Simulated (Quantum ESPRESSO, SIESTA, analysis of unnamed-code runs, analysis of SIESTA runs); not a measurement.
**Where As_B puts its levels in BAs (F-43m) (SIESTA)**

Question: at which Fermi levels does As_B in BAs (F-43m) change its charge? Model: a cell of 54 host atoms with 1 B taken out and 1 As put in.

Program: SIESTA 5.4.2. Level of theory: SIESTA numerical-orbital DFT, PBEsol, DZP basis, PseudoDojo 0.4.1 potentials converted to PSML; charged supercells in a uniform background, point-charge correction with alignment at far sites. Results are calculated unless marked as measured.

Experimental background.

For BAs, zinc blende (CVT-grown opaque bulk crystals, 300 K), “Optical properties of cubic boron arsenide” (2019, arxiv:1911.04914) gives, by spectroscopic ellipsometry: band gap (direct gap from square of absorption coefficient, average of two …) about 4.12 eV [Extrapolated from square of absorption coefficient from ellipsometry; average of two …].

Report form: the programs' logs are mostly left out.

### 1. The structure

The cell holds 54 atoms: 26 B and 28 As. Cell: a = 10.225 Å, b = 10.225 Å, c = 10.225 Å, α = 59.9°, β = 59.9°, γ = 59.9°. It derives from BAs (space group F-43m). Nearest the centre at fractional (0.333, 0.667, 0.667): As35 at 0.00 Å, As34 at 2.09 Å, As18 at 2.09 Å, As30 at 2.09 Å, As36 at 2.09 Å, B51 at 3.41 Å, B5 at 3.41 Å, B13 at 3.41 Å.

Structure file:

```xyz
54
Lattice="0.0066 7.2299 7.2299 7.2299 0.0066 7.2299 7.2299 7.2299 0.0066" Properties=species:S:1:pos:R:3 pbc="T T T"
B     0.0003    0.0003    0.0003
As    1.2053    1.2053    1.2053
B     2.4102    2.4102    0.0025
As    3.6153    3.6153    1.2075
B     4.8202    4.8202    0.0047
As    6.0253    6.0253    1.2098
B     2.4102    0.0025    2.4102
As    3.6153    1.2075    3.6153
B     4.8202    2.4124    2.4124
As    6.0253    3.6175    3.6175
B     7.2301    4.8224    2.4146
As    8.4352    6.0275    3.6197
B     4.8202    0.0047    4.8202
As    6.0253    1.2098    6.0253
B     7.2301    2.4146    4.8224
As    8.4352    3.6197    6.0275
B     9.6401    4.8246    4.8246
As   10.8452    6.0297    6.0297
B     0.0025    2.4102    2.4102
As    1.2075    3.6153    3.6153
B     2.4124    4.8202    2.4124
As    3.6175    6.0253    3.6175
B     4.8224    7.2301    2.4146
As    6.0275    8.4352    3.6197
B     2.4124    2.4124    4.8202
As    3.6175    3.6175    6.0253
B     4.8224    4.8224    4.8224
As    6.0275    6.0275    6.0275
B     7.2324    7.2324    4.8246
As    8.4374    8.4374    6.0297
B     4.8224    2.4146    7.2301
As    6.0275    3.6197    8.4352
B     7.2324    4.8246    7.2324
As    8.4374    6.0297    8.4374
As    9.6423    7.2346    7.2346
As   10.8474    8.4396    8.4396
B     0.0047    4.8202    4.8202
As    1.2098    6.0253    6.0253
B     2.4146    7.2301    4.8224
As    3.6197    8.4352    6.0275
B     4.8246    9.6401    4.8246
As    6.0297   10.8452    6.0297
B     2.4146    4.8224    7.2301
As    3.6197    6.0275    8.4352
B     4.8246    7.2324    7.2324
As    6.0297    8.4374    8.4374
B     7.2346    9.6423    7.2346
As    8.4396   10.8474    8.4396
B     4.8246    4.8246    9.6401
As    6.0297    6.0297   10.8452
B     7.2346    7.2346    9.6423
As    8.4396    8.4396   10.8474
B     9.6445    9.6445    9.6445
As   10.8496   10.8496   10.8496
```

Screening for the image-charge correction: ε∞ = 10.03, ε0 = 10.13, from a response run on this crystal (DFPT, PBEsol, Quantum ESPRESSO) at that run's own cell.

The cell's shortest repeat is 10.2 Å.

The primitive cell was relaxed at this level beforehand, to 27.96 Å³.

The defect-free supercell was relaxed beforehand, from displaced atoms: they ended at most 0.01 Å from the sites they started about, so the symmetric structure holds.

### 2. Band edges

Levels are counted from the valence top, which comes from the unit cell, dense mesh; the energy of the host comes from the defect-free supercell at the defects' own k-points, so that the host's part of the sampling error cancels.

The input, host.fdf:

```
SystemName                      BAs
SystemLabel                     host
NumberOfSpecies                 2
NumberOfAtoms                   2
%block ChemicalSpeciesLabel
  1    5 B
  2   33 As
%endblock ChemicalSpeciesLabel
LatticeConstant                 1.0 Ang
%block LatticeVectors
     0.002214000     2.409960000     2.409960000
     2.409960000     0.002214000     2.409960000
     2.409960000     2.409960000     0.002214000
%endblock LatticeVectors
AtomicCoordinatesFormat         Fractional
%block AtomicCoordinatesAndAtomicSpecies
     0.000053296     0.000053296     0.000053296  1
     0.249958214     0.249958214     0.249958214  2
%endblock AtomicCoordinatesAndAtomicSpecies
%block kgrid.MonkhorstPack
   12   0   0  0.00
    0  12   0  0.00
    0   0  12  0.00
%endblock kgrid.MonkhorstPack
XC.Functional                   GGA
XC.Authors                      PBEsol
PAO.BasisSize                   DZP
PAO.EnergyShift                 0.005 Ry
Mesh.Cutoff                     300 Ry
OccupationFunction              FD
ElectronicTemperature           0.01 eV
MaxSCFIterations                150
SCF.MustConverge                true
SCF.Mixer.Method                Pulay
SCF.Mixer.Weight                0.2
SCF.Mixer.History               10
SCF.DM.Tolerance                1.0e-4
SCF.H.Tolerance                 1.0e-3 eV
WriteForces                     true
Charge.Mulliken                 end
```

Run with:

```console
$ OMP_NUM_THREADS=1 siesta host.fdf > host.out
```

Wall time 49 s (1 MPI rank of Arm Neoverse N1, shared host); peak memory 0.19 GiB.

The gap at this level is 1.38 eV.

Test of the sampling: at one point at (¼, ¼, ¼) the host's energy lies 151 meV an atom above its value on the primitive cell's dense mesh, too far, so all defect runs take a 2×2×2 mesh.

### 3. Relaxing each charge state

Each state starts from the atoms near the defect displaced at random, so that no symmetry of the ideal site is imposed. An odd electron count needs spin polarisation, and the total moment is held fixed to keep the state apart from its neighbours in spin. Charge −1 is shown in full.

The input, defect.fdf:

```
SystemName                      B13As14
SystemLabel                     defect
NumberOfSpecies                 2
NumberOfAtoms                   54
%block ChemicalSpeciesLabel
  1    5 B
  2   33 As
%endblock ChemicalSpeciesLabel
LatticeConstant                 1.0 Ang
%block LatticeVectors
     0.006642000     7.229880000     7.229880000
     7.229880000     0.006642000     7.229880000
     7.229880000     7.229880000     0.006642000
%endblock LatticeVectors
AtomicCoordinatesFormat         Fractional
%block AtomicCoordinatesAndAtomicSpecies
     0.000017765     0.000017765     0.000017765  1
     0.083319404     0.083319404     0.083319404  2
     0.000017765     0.000017765     0.333351099  1
     0.087027730     0.078140373     0.415622169  2
     0.002056837    -0.002852456     0.671290572  1
     0.085346438     0.086725149     0.744315887  2
     0.000017765     0.333351099     0.000017765  1
     0.085906852     0.410735803     0.084414331  2
     0.000017765     0.333351099     0.333351099  1
     0.083319404     0.416652738     0.416652738  2
     0.000017765     0.333351099     0.666684432  1
     0.083958692     0.421902712     0.748168798  2
    -0.002700736     0.671242483    -0.003905465  1
     0.089115478     0.749473096     0.080868661  2
     0.000017765     0.666684432     0.333351099  1
     0.077644488     0.752292202     0.419873061  2
    -0.003232581     0.667759790     0.671882610  1
     0.078540157     0.753045284     0.748182392  2
     0.333351099     0.000017765     0.000017765  1
     0.416652738     0.083319404     0.083319404  2
     0.338636144    -0.002391991     0.334148804  1
     0.419430363     0.084993899     0.418125091  2
     0.331458696    -0.003255795     0.672451217  1
     0.416652738     0.083319404     0.749986071  2
     0.338835760     0.332822516    -0.000846023  1
     0.415237819     0.418781091     0.078431408  2
     0.333351099     0.333351099     0.333351099  1
     0.411889621     0.419658465     0.420236738  2
     0.338266101     0.329129918     0.664650424  1
     0.421860272     0.416470804     0.745456496  2
     0.328778522     0.665882583     0.005146458  1
     0.416652738     0.749986071     0.083319404  2
     0.328144049     0.665631880     0.336669493  1
     0.418090330     0.744373711     0.417069204  2
     0.333470635     0.663105201     0.664606870  2
     0.414736646     0.748352406     0.747569064  2
     0.666684432     0.000017765     0.000017765  1
     0.749986071     0.083319404     0.083319404  2
     0.666684432     0.000017765     0.333351099  1
     0.749986071     0.083319404     0.416652738  2
     0.666684432     0.000017765     0.666684432  1
     0.749986071     0.083319404     0.749986071  2
     0.666684432     0.333351099     0.000017765  1
     0.749986071     0.416652738     0.083319404  2
     0.666684432     0.333351099     0.333351099  1
     0.754210373     0.415540351     0.418553576  2
     0.671015317     0.335769513     0.662808128  1
     0.744053527     0.418342167     0.752761969  2
     0.666684432     0.666684432     0.000017765  1
     0.749986071     0.749986071     0.083319404  2
     0.665223621     0.664361390     0.331175132  1
     0.750979951     0.746707959     0.413703886  2
     0.667599765     0.671925716     0.663044271  1
     0.749986071     0.749986071     0.749986071  2
%endblock AtomicCoordinatesAndAtomicSpecies
%block kgrid.MonkhorstPack
    2   0   0  0.50
    0   2   0  0.50
    0   0   2  0.50
%endblock kgrid.MonkhorstPack
XC.Functional                   GGA
XC.Authors                      PBEsol
PAO.BasisSize                   DZP
PAO.EnergyShift                 0.005 Ry
Mesh.Cutoff                     300 Ry
NetCharge                       -1.0
Spin                            polarized
%block DM.InitSpin
    18   0.200
    30   0.200
    34   0.200
    35   0.200
    36   0.200
%endblock DM.InitSpin
Spin.Fix                        true
Spin.Total                      1.0
OccupationFunction              FD
ElectronicTemperature           0.01 eV
MaxSCFIterations                150
SCF.MustConverge                true
SCF.Mixer.Method                Pulay
SCF.Mixer.Weight                0.1
SCF.Mixer.History               10
SCF.DM.Tolerance                3.0e-4
SCF.H.Tolerance                 3.0e-3 eV
WriteForces                     true
Charge.Mulliken                 end
SaveRho                         true
SaveElectrostaticPotential      true
Charge.Hirshfeld                end
Charge.Voronoi                  end
MD.TypeOfRun                    Broyden
MD.Steps                        90
MD.MaxForceTol                  0.04 eV/Ang
MD.MaxDispl                     0.15 Ang
WriteCoorStep                   true
AtomCoorFormatOut               Fractional
```

Run with:

```console
$ OMP_NUM_THREADS=1 siesta defect.fdf > defect.out
```

Run time: 2 h. Hardware: 1 MPI rank; peak memory 1.3 GiB.

The steps and moves of this run count from the displaced start.

The steps of the relaxation:

| step | energy less that of the first step (eV) | largest force (eV/Å) |
| --- | --- | --- |
| 0 | 0.0000 | 9.4409 |
| 1 | -4.4606 | 3.6142 |
| 2 | -5.5234 | 1.2387 |
| 3 | -5.7486 | 0.3357 |
| 4 | -5.7907 | 0.1199 |
| 5 | -5.7953 | 0.0978 |
| 6 | -5.8007 | 0.0656 |
| 7 | -5.8034 | 0.0466 |

The atoms that moved most (Å):

| atom | dx | dy | dz | length |
| --- | --- | --- | --- | --- |
| As30 | -0.182 | 0.223 | -0.234 | 0.371 |
| As34 | -0.171 | -0.211 | 0.242 | 0.363 |
| As36 | 0.201 | 0.201 | 0.195 | 0.345 |
| As18 | 0.219 | -0.162 | -0.193 | 0.334 |
| B5 | 0.017 | -0.076 | 0.022 | 0.081 |
| B13 | 0.022 | 0.058 | -0.045 | 0.076 |
| B23 | 0.006 | -0.031 | 0.060 | 0.068 |
| B17 | -0.042 | -0.048 | -0.017 | 0.066 |

Neighbours of As35 at the end:

| atom | distance (Å) |
| --- | --- |
| As34 | 2.432 |
| As18 | 2.433 |
| As30 | 2.433 |
| As36 | 2.442 |
| B29 | 3.400 |
| B17 | 3.403 |
| B33 | 3.408 |
| B13 | 3.438 |
| B25 | 3.438 |
| B5 | 3.446 |
| B21 | 3.449 |
| B47 | 3.456 |
| B51 | 3.460 |
| B31 | 3.481 |
| B53 | 3.487 |
| B23 | 3.493 |

Energies on the run's own zero. States near gap, by row:

| spin | k | band | energy (eV) | filled by count |
| --- | --- | --- | --- | --- |
| up | 0 | 246 | -5.872 | 1 |
| up | 0 | 247 | -5.033 | 1 |
| up | 0 | 248 | -5.029 | 1 |
| up | 0 | 249 | -4.072 | 1 |
| up | 0 | 250 | -3.214 | 1 |
| up | 0 | 251 | -3.207 | 0 |
| up | 0 | 252 | -3.13 | 0 |
| up | 0 | 253 | -2.944 | 0 |
| up | 0 | 254 | -2.942 | 0 |
| up | 1 | 246 | -5.948 | 1 |
| up | 1 | 247 | -5.614 | 1 |
| up | 1 | 248 | -5.39 | 1 |
| up | 1 | 249 | -3.605 | 1 |
| up | 1 | 250 | -2.989 | 1 |
| up | 1 | 251 | -2.559 | 0 |
| up | 1 | 252 | -2.377 | 0 |
| up | 1 | 253 | -2.361 | 0 |
| up | 1 | 254 | -2.341 | 0 |
| down | 0 | 245 | -5.922 | 1 |
| down | 0 | 246 | -5.855 | 1 |
| down | 0 | 247 | -5.017 | 1 |
| down | 0 | 248 | -5.013 | 1 |
| down | 0 | 249 | -4.024 | 1 |
| down | 0 | 250 | -3.165 | 0 |
| down | 0 | 251 | -3.159 | 0 |
| down | 0 | 252 | -3.069 | 0 |
| down | 0 | 253 | -2.909 | 0 |
| down | 1 | 245 | -6.132 | 1 |
| down | 1 | 246 | -5.93 | 1 |
| down | 1 | 247 | -5.596 | 1 |
| down | 1 | 248 | -5.373 | 1 |
| down | 1 | 249 | -3.557 | 1 |
| down | 1 | 250 | -2.934 | 0 |
| down | 1 | 251 | -2.511 | 0 |
| down | 1 | 252 | -2.343 | 0 |
| down | 1 | 253 | -2.318 | 0 |

The states that were run, at 2×2×2 shifted by half a step, on 1 MPI rank of Arm Neoverse N1, shared host:

| charge | moment (μB) | outcome | structures computed | largest displacement of a host atom from its site (Å) | lowest empty less highest filled level (eV) | time |
| --- | --- | --- | --- | --- | --- | --- |
| −2 | 0 | converged | 8 | 0.38 | -0.22 | 73 min |
| 0 | 0 | converged | 9 | 0.37 | 0.41 | 76 min |
| −1 | 1 | converged | 8 | 0.37 | -0.22 | 2 h |
| +1 | 1 | converged | 8 | 0.33 | -0.33 | 2 h |
| +2 | 0 | converged | 8 | 0.29 | 0.78 | 65 min |
| +2 | 2 | converged | 8 | 0.33 | -1.62 | 2 h |

At charge −2, −1, +1 and +2 (moment 2 μB) filled and empty levels, counted over both spins and all k-points, touch or overlap: the last carrier shares a level or a band, or the held moment keeps an electron of one spin above an empty level of the other.

Against the host's sites the lattice moves most at charge −2 (0.38 Å); the smallest move among the states is 0.29 Å.

### 4. Corrections and levels

A charged cell interacts with its images and the background. The point-charge term, screened by the static dielectric constant, takes that out, and the potential far from the defect is aligned with the host's. Chemical potentials: As (grey arsenic (A7)) and B (alpha-rhombohedral (B12)), run alike.

By state, in eV; the first energy still holds the atoms taken out or put in:

| charge | moment (μB) | energy over the host, electrons at the valence top | point-charge term | potential shift at far sites | its spread | correction |
| --- | --- | --- | --- | --- | --- | --- |
| −2 | 0 | -2794.70 | 0.902 | 0.128 | 0.051 | 0.645 |
| −1 | 1 | -2796.32 | 0.226 | 0.062 | 0.049 | 0.163 |
| 0 | 0 | -2797.92 | 0.000 | - | - | 0.000 |
| +1 | 1 | -2798.96 | 0.226 | -0.044 | 0.061 | 0.181 |
| +2 | 0 | -2799.86 | 0.902 | -0.079 | 0.083 | 0.743 |
| +2 | 2 | -2798.53 | 0.902 | -0.139 | 0.050 | 0.624 |

Potentials at atomic sites for charge −2, some of the atoms; distances and the model charge refer to the site on which the defect was built:

| atom | distance from that site (Å) | potential less the host's (eV) | point-charge model (eV) |
| --- | --- | --- | --- |
| As36 | 2.384 | -0.201 | 0.336 |
| B31 | 3.437 | -0.223 | 0.021 |
| B13 | 3.447 | -0.241 | 0.020 |
| B17 | 3.456 | -0.220 | 0.018 |
| As52 | 3.990 | -0.043 | -0.066 |
| As48 | 3.996 | -0.042 | -0.067 |
| B3 | 4.817 | -0.019 | -0.152 |
| As20 | 5.243 | -0.058 | -0.125 |
| B9 | 5.890 | 0.021 | -0.152 |
| B11 | 5.897 | 0.001 | -0.152 |
| As44 | 6.255 | -0.040 | -0.186 |

Over the charge states the far sites scatter by a standard deviation of up to 0.08 eV about the model once its mean shift is taken off, which is the uncertainty of the alignment.

Limit set by the element alone; other compounds of these elements are not counted. Chemical potentials from the elements' reference states: As 0.00 eV, B -0.16 eV. Formation energy by charge state (As-rich; gap 1.38 eV):

| charge | at valence top (eV) | at conduction bottom (eV) | correction included (eV) |
| --- | --- | --- | --- |
| +2 | 2.76 | 5.52 | 0.74 |
| +1 | 3.10 | 4.48 | 0.18 |
| 0 | 3.95 | 3.95 | 0.00 |
| −1 | 5.72 | 4.34 | 0.16 |
| −2 | 7.82 | 5.06 | 0.65 |

Fermi level (eV), lowest formation energy (eV) and a bar from the least value:
```
     0.00       2.76 
     0.13       3.01 ######
     0.25       3.26 #############
     0.38       3.48 ##################
     0.50       3.60 #####################
     0.63       3.73 ########################
     0.75       3.85 ############################
     0.88       3.95 ##############################
     1.00       3.95 ##############################
     1.13       3.95 ##############################
     1.25       3.95 ##############################
     1.38       3.95 ##############################
```

Limit set by the element alone; other compounds of these elements are not counted. Chemical potentials from the elements' reference states: B 0.00 eV, As -0.16 eV. Formation energy by charge state (B-rich; gap 1.38 eV):

| charge | at valence top (eV) | at conduction bottom (eV) | correction included (eV) |
| --- | --- | --- | --- |
| +2 | 3.08 | 5.84 | 0.74 |
| +1 | 3.42 | 4.80 | 0.18 |
| 0 | 4.27 | 4.27 | 0.00 |
| −1 | 6.04 | 4.66 | 0.16 |
| −2 | 8.14 | 5.38 | 0.65 |

```
Fermi level (eV)  lowest formation energy (eV)
            0.00                          3.08
            0.13                          3.33
            0.25                          3.58
            0.38                          3.79
            0.50                          3.92
            0.63                          4.04
            0.75                          4.17
            0.88                          4.27
            1.00                          4.27
            1.13                          4.27
            1.25                          4.27
            1.38                          4.27
```

So at this level: (+2/+1) at 0.34 eV (0.90 without the correction), (+1/0) at 0.85 eV (1.03 without the correction), (0/−1) at 1.77 eV (1.61 without the correction) and (−1/−2) at 2.10 eV (1.62 without the correction), in a gap of 1.38 eV. (0/−1) and (−1/−2) lie outside the gap, so the charge beyond is not the lowest at any Fermi level in the gap, within the error of the correction. At charge −1, 60 % of the majority spin lies within 4 Å of the centre, against 57 % for an even spread, which points to a carrier spread as in a band; the levels next to it are then no levels of a bound state.

The charge transition levels (eV, zero at the valence-band top of the host):

|  | conduction bottom | valence top |
| --- | --- | --- |
| As_B | 1.38 | 0.00 |

|  | level | energy (eV) |
| --- | --- | --- |
| As_B | (+2/+1) | 0.34 |
| As_B | (+1/0) | 0.85 |
| As_B | (0/−1) | 1.77 |

### 5. Outcome

| Item | Value |
| --- | --- |
| gap of the host (SIESTA, PBEsol) | 1.38 eV |
| level (plus 2/plus 1), SIESTA, PBEsol, DZP, 2×2×2 | 0.34 eV above the valence top |
| level (plus 1/0), SIESTA, PBEsol, DZP, 2×2×2 | 0.85 eV above the valence top |

What this shows: At the level trusted most (SIESTA, PBEsol, DZP, 2×2×2) the charge changes at 0.34 eV (+2/+1) and 0.85 eV (+1/0) above the valence top, in a gap of 1.38 eV. Of the charges placed (−2, −1, 0, +1 and +2), the lowest changes at 0.34 eV (+2/+1) and 0.85 eV (+1/0) above the valence top, in a gap of 1.38 eV. (0/−1) and (−1/−2) reach a band edge before or after the correction; the carrier may then sit in a band, where the point-charge correction doesn't apply and the value depends on how these k-points fill the band, which is not corrected here. Only the charges −2, −1, 0, +1 and +2 were placed; others may be stable too. Keep in mind: PBEsol makes the gap too small and tends to spread out bound carriers.

Calculation against experiment:

| quantity | measured | PBEsol PseudoDojo, SIESTA |
| --- | --- | --- |
| band gap (direct gap) (eV) | 4.12 | 3.30 (-0.82 eV) |

Measured values from arxiv:1911.04914 (2019).

How well it matches: The band gap is off by -0.82 eV: a clear miss. Local and semilocal functionals usually give gaps below the measured ones. An optical gap can lie under the band gap by the exciton's binding. Zero-point and thermal motion shift the measured gap.

[Logs are printed without paths, hosts, clocks, repeated set-up lines and the standing remarks that a program may print on its own settings, such as how far it seeks lower states.]

[Hosts, paths, dates, database ids (printed as entryN), source tags and the programs' standing remarks are cut or masked in the printed files.]

[For some hosts the program warned that the k-mesh of the response run may be too coarse for force constants and the static dielectric constant; such warnings are not shown here.]

[Charge tables in the logs are Mulliken or Hirshfeld populations, whose sizes and signs can differ; where basis functions stand at a vacancy, SIESTA counts their charge against the missing atom's valence.]

[In relaxation paths of CP2K, step 0 can be the structure after the first move, since the trajectory file begins there, and the last row can be the final structure solved once more.]

[This study's Quantum ESPRESSO runs used version 7.5.]
